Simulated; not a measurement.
# Tc of LuAs (Fm-3m) from its phonons

What Tc do the phonons of LuAs (Fm-3m) give, and how does it depend on μ*? The cell shown first is a relaxed one, from steps not shown here.

Main program and level: unnamed code; DFT PBEsol, scalar-relativistic, plane waves, PAW.

### 1. The cell after earlier relaxation steps

Symmetry: Fm-3m, No. 225, cubic system. The conventional cell has a = 5.610 Å, b = 5.610 Å, c = 5.610 Å, α = 90.00°, β = 90.00°, γ = 90.00°. Nearest to Lu lie 6 As at 2.80 Å. Nearest to As lie 6 Lu at 2.80 Å. Farther neighbours are not listed.

### 2. Coupling and resistivity: q 2×2×2, k 8×8×8, scattering 12×12×12

The run that gives the couplings also evaluates McMillan's and Allen and Dynes's formulas and, where asked, the Eliashberg equations, over a range of μ*.

File input.yaml:

```yaml
crystal:
  lattice:
    - [0.0, 2.8047991488, 2.8047991488]
    - [2.8047991488, 0.0, 2.8047991488]
    - [2.8047991488, 2.8047991488, 0.0]
  atoms:
    - { symbol: Lu, position: [0.5, 0.5, 0.5] }
    - { symbol: As, position: [0.0, 0.0, 0.0] }
kpoints:
  mp_grid: { grid: [8, 8, 8] }
hamiltonian:
  xc: pbesol
scf:
  occupations: { method: methfessel_paxton, width: 0.2 }
output:
  eigenvalues: true
phonons:
  method: dfpt
  qmesh: [2, 2, 2]
  temperatures: { t_max: 1000, t_step: 50 }
  qpath:
    path:
      - [[0.0, 0.0, 0.0], [0.5, 0.0, 0.5], [0.625, 0.25, 0.625]]
      - [[0.375, 0.375, 0.75], [0.0, 0.0, 0.0], [0.5, 0.5, 0.5], [0.5, 0.25, 0.75], [0.5, 0.0, 0.5]]
    npoints: 10
  electrical_resistivity:
    mesh: [12, 12, 12]
    temperatures: [20.0, 50.0, 77.0, 100.0, 150.0, 200.0, 300.0, 400.0, 600.0, 800.0]
  superconductivity: { mesh: [12, 12, 12] }
```

Command:

```sh
$ dft run input.yaml --threads 4 --pin off --max-ram 10240MiB --backend cpu --events-out ev --progress --plain --runs-dir out
```

Numbers of over 12 decimals in the logs are rounded to 6 here.

Log:

```text
Engine: dft, aarch64-unknown-linux-gnu
Pseudopotentials: kind: paw
Pseudopotential: Lu, paw, valence charge 25, recommended cutoff 420 eV (normal), Lu.paw
Pseudopotential: As, paw, valence charge 15, recommended cutoff 420 eV (normal), As.paw
Functional definition: PBEsol
  exchange = pbesol_x
  correlation = pbesol_c
Crystal: 2 atoms, lattice volume = 44.130 Å³
Basis set: ecut = 420 eV, 869 PW (Γ), exchange–correlation on 54×54×54 points (8 copies of the dense FFT grid, shifted against one another)
Bands: 24, of which v1, the nominal top of the filled ones, is band 20 counted from 1 (19 counted from 0)
Symmetry: 48 space group operations
k-points: 29 of 512
Non-local potential: Lu, projectors of the file, l = 0: 3, l = 1: 2, l = 2: 2, l = 3: 3
Non-local potential: As, projectors of the file, l = 0: 2, l = 1: 2, l = 2: 3, l = 3: 1
PAW form: soft (Blöchl's): semilocal exchange-correlation on the pseudo side does not see the compensation charge
PAW frozen core: Lu, regenerated for the run's functional, and the local potential with it (the file was generated under x = pbe(κ = 0.804, μ = 0.219515), c = pbe(β = 0.066725))
PAW frozen core: As, regenerated for the run's functional, and the local potential with it (the file was generated under x = pbe(κ = 0.804, μ = 0.219515), c = pbe(β = 0.066725))
PAW one-centre angular grid: Lu, 590 points (default); XC on 64 Gauss nodes
PAW one-centre angular grid: As, 590 points (default); XC on 64 Gauss nodes
Initial density: superposition of atomic densities (neutral atoms: chi_scale 0, normalization atom), corrected by the library's trained network
Initial wavefunctions: pseudopotential atomic-orbital guess
Functional: x = pbesol(κ = 0.804, μ = 0.123457), c = pbesol(β = 0.046)
SCF iter   1: F=—  HF=-19427.444262 eV  |F-HF|=—  |Δ(HF+E_count)|=         —  Δρ=1.56e-3  dr2=9.74e-4  ethr=1.77e-3  ⟨swp⟩=5.4  Hψ=3276  notcnv=0
preconditioner: auto → none  [insulator: Δε(μ)=0.271 eV  Ē_g=19.575 eV  σ=0.200 eV  W_gap=0.62  n_scr=14 (ndim 8)  ℏωp=34.5 eV  f_vac=0.000  D(μ)=0.26/eV (n_scr^D=0)  ε∞_Penn≈4.1]
SCF iter   2: F=—  HF=-19427.441782 eV  |F-HF|=—  |Δ(HF+E_count)|=   2.48e-3  S|Δr|=    0.00e0  Δρ=8.01e-4  dr2=1.02e-4  ethr=2.44e-6  ⟨swp⟩=3.4  Hψ=2173  notcnv=0
SCF iter   3: F=—  HF=-19427.441728 eV  |F-HF|=—  |Δ(HF+E_count)|=   5.39e-5  S|Δr|=    0.00e0  Δρ=4.64e-4  dr2=5.22e-5  ethr=2.54e-7  ⟨swp⟩=3.1  Hψ=1579  notcnv=0
SCF iter   4: F=—  HF=-19427.441728 eV  |F-HF|=—  |Δ(HF+E_count)|=   3.61e-7  S|Δr|=    0.00e0  Δρ=2.25e-4  dr2=1.26e-5  ethr=1.30e-7  ⟨swp⟩=2.4  Hψ=1428  notcnv=0
SCF iter   5: F=—  HF=-19427.441729 eV  |F-HF|=—  |Δ(HF+E_count)|=   1.30e-6  S|Δr|=    0.00e0  Δρ=5.45e-5  dr2=5.54e-7  ethr=3.15e-8  ⟨swp⟩=2.2  Hψ=1161  notcnv=0
SCF iter   6: F=—  HF=-19427.441730 eV  |F-HF|=—  |Δ(HF+E_count)|=   1.06e-6  S|Δr|=    0.00e0  Δρ=8.48e-6  dr2=1.49e-8  ethr=1.38e-9  ⟨swp⟩=2.3  Hψ=1277  notcnv=0
SCF iter   7: F=—  HF=-19427.441730 eV  |F-HF|=—  |Δ(HF+E_count)|=   2.86e-9  S|Δr|=    0.00e0  Δρ=9.93e-7  dr2=1.88e-10  ethr=3.73e-11  ⟨swp⟩=2.7  Hψ=1389  notcnv=0
SCF iter   8: F=—  HF=-19427.441730 eV  |F-HF|=—  |Δ(HF+E_count)|=  9.46e-11  S|Δr|=    0.00e0  Δρ=1.89e-7  dr2=4.66e-12  ethr=1.00e-12  ⟨swp⟩=7.6  Hψ=5599  notcnv=0
SCF iter   9: F=-19427.441730 eV  HF=-19427.441730 eV  |F-HF|=3.64e-12  |Δ(HF+E_count)|=  3.64e-12  S|Δr|=    0.00e0  Δρ=4.34e-8  dr2=2.97e-13  ethr=1.00e-12  ⟨swp⟩=6.5  Hψ=3825  notcnv=0
SCF 1 converged in 9 iterations: F = -19427.441730 eV  dr2 = 2.97e-13
  greatest PAW one-centre occupation: 0.999 electrons in one spin orbital (limit 2), on the As atom at site 1 (counted from 0), in its partial waves of l = 2
Initial density: read from a saved state, or passed on in memory by an earlier SCF of this step, an earlier step, the calling program or the single point that the run made first
iter 1 solved again at ethr=1.99e-9 eV; its pass at ethr=3.10e-3 eV (dr2=7.94e-7 eV) is discarded
[...]
eigensolver tolerance schedule: the retry pair's looser diagonalisation over-reported the residual by 171702.81 of it (diagonalisation noise at 0.12 of the residual, at the tolerance the schedule requests for it); recorded, not acted on — ethr = c·dr2/N_el stays at c = 1.0e-1
preconditioner: auto → none  [insulator: Δε(μ)=0.283 eV  Ē_g=12.967 eV  σ=0.200 eV  W_gap=0.61  n_scr=14 (ndim 8)  ℏωp=29.6 eV  f_vac=0.000  D(μ)=0.27/eV (n_scr^D=0)  ε∞_Penn≈6.2]
SCF iter   2: F=-19427.441730 eV  HF=-19427.441730 eV  |F-HF|=0.00e0  |Δ(HF+E_count)|=   4.65e-7  S|Δr|=    0.00e0  Δρ=8.87e-8  dr2=1.72e-12  ethr=1.00e-12  ⟨swp⟩=8.7  Hψ=4301  notcnv=0
SCF 2 converged in 2 iterations: F = -19427.441730 eV  dr2 = 1.72e-12
phonons: the bands overlap, so this run is a metal and interpolates without the dipole-dipole term. If the crystal is really an insulator or semiconductor, its LO-TO splitting is missing
NSCF: frozen V_eff on 29 k-points
NSCF: frozen V_eff on 59 k-points
DFPT response loops at q = (0, 0, 0) (fractional): preconditioner auto → Kerker (q_TF=auto, 2.684 Å⁻¹) (partly filled bands, converged f_vac=0.000); β = 1.00, the filter's whole step (`scf.mixing.beta` (0.50) is not read by the response loops under this deck's `scf.mixing.preconditioner`; to damp them name `kerker` or `kerker_dos`, under which they read `scf.mixing.beta`, and type it under 1.00, their step now; both keys bind the ground state too); Broyden in place of MSR1
NSCF: frozen V_eff on 300 k-points
DFPT response loops at q = (0, 0, -0.5) (fractional): mixed as the last ones told, above
NSCF: frozen V_eff on 190 k-points
DFPT response loops at q = (0, -0.5, -0.5) (fractional): mixed as the last ones told, above
SCF iter   1: F=—  HF=-19427.444262 eV  |F-HF|=—  |Δ(HF+E_count)|=         —  Δρ=1.56e-3  dr2=9.74e-4  ethr=1.77e-3  ⟨swp⟩=5.4  Hψ=3276  notcnv=0
SCF iter   2: F=—  HF=-19427.441782 eV  |F-HF|=—  |Δ(HF+E_count)|=   2.48e-3  S|Δr|=    0.00e0  Δρ=8.01e-4  dr2=1.02e-4  ethr=2.44e-6  ⟨swp⟩=3.4  Hψ=2173  notcnv=0
SCF iter   3: F=—  HF=-19427.441728 eV  |F-HF|=—  |Δ(HF+E_count)|=   5.39e-5  S|Δr|=    0.00e0  Δρ=4.64e-4  dr2=5.22e-5  ethr=2.54e-7  ⟨swp⟩=3.1  Hψ=1579  notcnv=0
SCF iter   4: F=—  HF=-19427.441728 eV  |F-HF|=—  |Δ(HF+E_count)|=   3.61e-7  S|Δr|=    0.00e0  Δρ=2.25e-4  dr2=1.26e-5  ethr=1.30e-7  ⟨swp⟩=2.4  Hψ=1428  notcnv=0
SCF iter   5: F=—  HF=-19427.441729 eV  |F-HF|=—  |Δ(HF+E_count)|=   1.30e-6  S|Δr|=    0.00e0  Δρ=5.45e-5  dr2=5.54e-7  ethr=3.15e-8  ⟨swp⟩=2.2  Hψ=1161  notcnv=0
SCF iter   6: F=—  HF=-19427.441730 eV  |F-HF|=—  |Δ(HF+E_count)|=   1.06e-6  S|Δr|=    0.00e0  Δρ=8.48e-6  dr2=1.49e-8  ethr=1.38e-9  ⟨swp⟩=2.3  Hψ=1277  notcnv=0
[...]
q = [0.0000, -0.5000, -0.5000] (star 3, 4 solved perturbations in 308 linear systems a pass and spin channel, the states on 95 of 512 k-point pairs; hermiticity 3.09e-8, symmetrization 2.24e-12): 72.93 72.93 88.62 175.59 175.59 197.85
  sum rule: each row above includes the acoustic sum rule's correction from the zone centre's row sums; it moved no ω² by more than (0.35 cm⁻¹)²
  mesh force constants: q→R imaginary residual 3.48e-17; ASR residual 3.450e-5 → 0.000e0 eV/Å²; symmetrization residual 8.882e-15 eV/Å²
  interpolated dispersion: 62 rows × 6 modes
  density of states and harmonic sums: on the 20×20×20 q-mesh, interpolated from the force constants of a 2×2×2 supercell (no non-analytic term)
  largest difference from the sums on the solved wave vectors: F 7.81e-2 eV, S 1.10e-4 and C_V 3.23e-5 eV/K
  zero-point energy: 0.050967 eV/cell   skipped modes (ω ≤ 0): 3   left out of the sums: 6.25e-5 of the cell's modes: C_V's classical limit lies that fraction below 3 k_B per atom; for a crystal, a wire or a layer, F and S can be off by more, and a phonons.interpolated_qmesh denser along its periods is the remedy for the sampling
--- Electrical resistivity: potentials and phonons of a 2×2×2 supercell ---
  scattering by harmonic phonons alone, with no dipole-dipole term; scattering by other electrons, impurities, surfaces and spin disorder is left out, and so is spin–orbit coupling
  the resistivity is that of a variational response, whose dependence on the energy is improved iteratively
  at the Fermi level of each mesh (of a tensor a third of its trace):
           mesh   spin    states/(eV spin)  plasma energy (eV)         λ      λ_tr    ħω_log (meV)
       12×12×12                     0.1072              2.6763    0.1055    0.1126          17.863
          6×6×6                     0.1399              2.2335    0.1258    0.1279          19.080
          3×3×3                     0.1821              1.9473    0.1062    0.1150          18.256
  resistivity on the deck's mesh, µΩ·cm:
     T (K)       trace/3  mesh converged            xx            yy            zz    lowest order   relaxation time
     20.00     3.6058e-2              no     3.6058e-2     3.6058e-2     3.6059e-2       5.7691e-2         4.6039e-2
     50.00     6.3895e-1              no     6.3895e-1     6.3895e-1     6.3896e-1       8.8593e-1         6.4211e-1
     77.00      2.1145e0              no      2.1145e0      2.1145e0      2.1145e0        2.5373e0          2.0409e0
    100.00      3.7712e0              no      3.7711e0      3.7711e0      3.7712e0        4.1953e0          3.6027e0
    150.00      7.5055e0              no      7.5055e0      7.5055e0      7.5055e0        7.8379e0          7.1266e0
    200.00      1.1050e1              no      1.1050e1      1.1050e1      1.1050e1        1.1348e1          1.0482e1
    300.00      1.7763e1              no      1.7763e1      1.7763e1      1.7763e1        1.8102e1          1.6850e1
    400.00      2.4264e1              no      2.4264e1      2.4264e1      2.4264e1        2.4701e1          2.3023e1
    600.00      3.7046e1              no      3.7046e1      3.7046e1      3.7046e1        3.7762e1          3.5156e1
    800.00      4.9627e1              no      4.9627e1      4.9627e1      4.9627e1        5.0711e1          4.7078e1
  mean free path at 20 K (of a tensor a third of its trace): 17412 nm by what each carries, 14787 by the Fermi surface alone
  mean free path at 50 K (of a tensor a third of its trace): 1076 nm by what each carries, 834 by the Fermi surface alone
  mean free path at 77 K (of a tensor a third of its trace): 309 nm by what each carries, 252 by the Fermi surface alone
  mean free path at 100 K (of a tensor a third of its trace): 166 nm by what each carries, 141 by the Fermi surface alone
  mean free path at 150 K (of a tensor a third of its trace): 79.2 nm by what each carries, 71.0 by the Fermi surface alone
  mean free path at 200 K (of a tensor a third of its trace): 52.7 nm by what each carries, 48.3 by the Fermi surface alone
  mean free path at 300 K (of a tensor a third of its trace): 32.3 nm by what each carries, 30.0 by the Fermi surface alone
  mean free path at 400 K (of a tensor a third of its trace): 23.5 nm by what each carries, 22.0 by the Fermi surface alone
  mean free path at 600 K (of a tensor a third of its trace): 15.2 nm by what each carries, 14.4 by the Fermi surface alone
  mean free path at 800 K (of a tensor a third of its trace): 11.2 nm by what each carries, 10.7 by the Fermi surface alone
  the resistivity times a path that all electrons share, by the Fermi surface of the deck's mesh alone (a third of the trace): 5.332e-15 Ω·m²
  not converged in the mesh (λ; λ_tr; the resistivity at 20 K by 10.88 %; the resistivity at 50 K by 46.39 %; the resistivity at 77 K by 56.13 %; the resistivity at 100 K by 58.80 %; the resistivity at 150 K by 61.00 %; the resistivity at 200 K by 61.56 %; the resistivity at 300 K by 61.02 %; the resistivity at 400 K by 59.62 %; the resistivity at 600 K by 55.94 %; the resistivity at 800 K by 52.08 %): between neighb [...]
  vibrations of 8 cells: unjudged by the run; compare a larger repeat
  the changes of the potential over all sites missed a rigid shift's by 0.00 % (the site terms' by 0.03 %)
  at the force constants' own smearing the fine mesh and the k-points of their solves give squared frequencies that differ by 2.3 % of the larger at the most, at (0, -0.5, -0.5)
--- Superconductivity: potentials and phonons of a 2×2×2 supercell ---
           mesh         λ    ħω_log (meV)  μ* declared at (meV)
       12×12×12    0.1055          17.863               20.251
          6×6×6    0.1258          19.080               20.777
          3×3×3    0.1062          18.256               19.408
  λ by the species' shares of the modes' patterns: Lu 0.0356, As 0.0700
  with the Fermi level up to 25.6 meV (the hardest mode) off, states and modes as they are: density of states 0.1069 to 0.1085 /eV of one spin and cell, λ 0.1043 to 0.1075
  transition temperature on the deck's mesh (K), isotropic and anisotropic, restricted to the Fermi surface (FSR) and over the full bandwidth (FBW), and the last with the density of states resolved in a narrower window:
        μ*   McMillan   Allen–Dynes      iso. FSR      iso. FBW    aniso. FSR    aniso. FBW  narrow window
      0.08      0.000         0.000    none_found    none_found    none_found    none_found     none_found
      0.10          -             -    none_found    none_found    none_found    none_found     none_found
      0.12          -             -    none_found    none_found    none_found    none_found     none_found
      0.13          -             -    none_found    none_found    none_found    none_found     none_found
      0.14          -             -    none_found    none_found    none_found    none_found     none_found
      0.16          -             -    none_found    none_found    none_found    none_found     none_found
      0.20          -             -    none_found    none_found    none_found    none_found     none_found
  none_found: no transition down to 0.1 K
  isotope coefficients −∂ln Tc/∂ln M under μ* = 0.13, the force constants as they are, of the isotropic transitions restricted to the Fermi surface and over the full bandwidth: Lu - and -, As - and -
  not converged in the mesh (λ): between neighbouring meshes, the two finest first, λ moves by 19.20 % and 15.58 % and the anisotropic transition temperature over the full bandwidth at μ* = 0.13 by nothing (neither mesh has one) and nothing (neither mesh has one); converged means that the two finest part by at most 2.00 % and 5.00 %
  vibrations of 8 cells: unjudged by the run; compare a larger repeat
  the changes of the potential over all sites missed a rigid shift's by 0.00 % (the site terms' by 0.03 %)
  at the force constants' own smearing the fine mesh and the k-points of their solves give squared frequencies that differ by 2.3 % of the larger at the most, at (0, -0.5, -0.5)
[key lines of the parts left out:]
SCF converged after 9 iterations
Free energy (F): -19427.441730 eV
Fermi energy:    13.874010 eV
```

The job ended after 67 s (4 threads of Arm Neoverse V1, shared host; peak memory 1.5 GiB).

Reading the cycles: dr2 is the Hartree energy of the density residual (eV), the measure of convergence; HF is the Harris–Foulkes estimate of the energy, which meets the free energy F at convergence.

This step gave:

| Quantity | Value |
| --- | --- |
| volume per atom | 22.07 Å³ |
| metallic on mesh | yes |
| gap on the k-mesh | 0 eV |
| zero point energy | 0.05097 eV/cell |
| share of imaginary modes in the plain interpolation between solved wavevectors | 0 |
| highest frequency, solved or plainly interpolated | 200.5 cm⁻¹ |
| Debye temperature (second moment) | 269 K |
| resistivity at 300 K | 17.76 μΩ cm |
| coupling constant λ | 0.1055 |
| density of states at the Fermi level | 0.1072 states/eV a spin and cell |
| log mean phonon energy ħω_log | 17.86 meV |
| transport coupling constant λ_tr | 0.1126, 0.1126, 0.1126 (xx, yy, zz) |
| Drude plasma energy | 2.676, 2.676, 2.676 eV (xx, yy, zz) |
| resistivity times mean free path | 53.32, 53.32, 53.32 × 10⁻¹⁶ Ω m² (xx, yy, zz) |
| second-moment phonon energy ħω₂ | 20.25 meV |
| coupling λ by branch | 0.00634, 0.00652, 0.012, 0.0406, 0.0219, 0.0182 (branches by rank of frequency) |

An empty cell: under 1 mK by a formula, or no transition down to the floor of the Eliashberg search. Transition temperatures:

| μ* | McMillan Tc (K) | Allen–Dynes Tc (K) |
| --- | --- | --- |
| 0.08 | - | - |
| 0.1 | - | - |
| 0.12 | - | - |
| 0.13 | - | - |
| 0.14 | - | - |
| 0.16 | - | - |
| 0.2 | - | - |

(Continued in part 2 of 2.)

[Logs are printed without paths, hosts, clocks, repeated set-up lines and the standing remarks that a program may print on its own settings, such as how far it seeks lower states.]

[Hosts, paths, dates, database ids (printed as entryN), source tags and the programs' standing remarks are cut or masked in the printed files.]
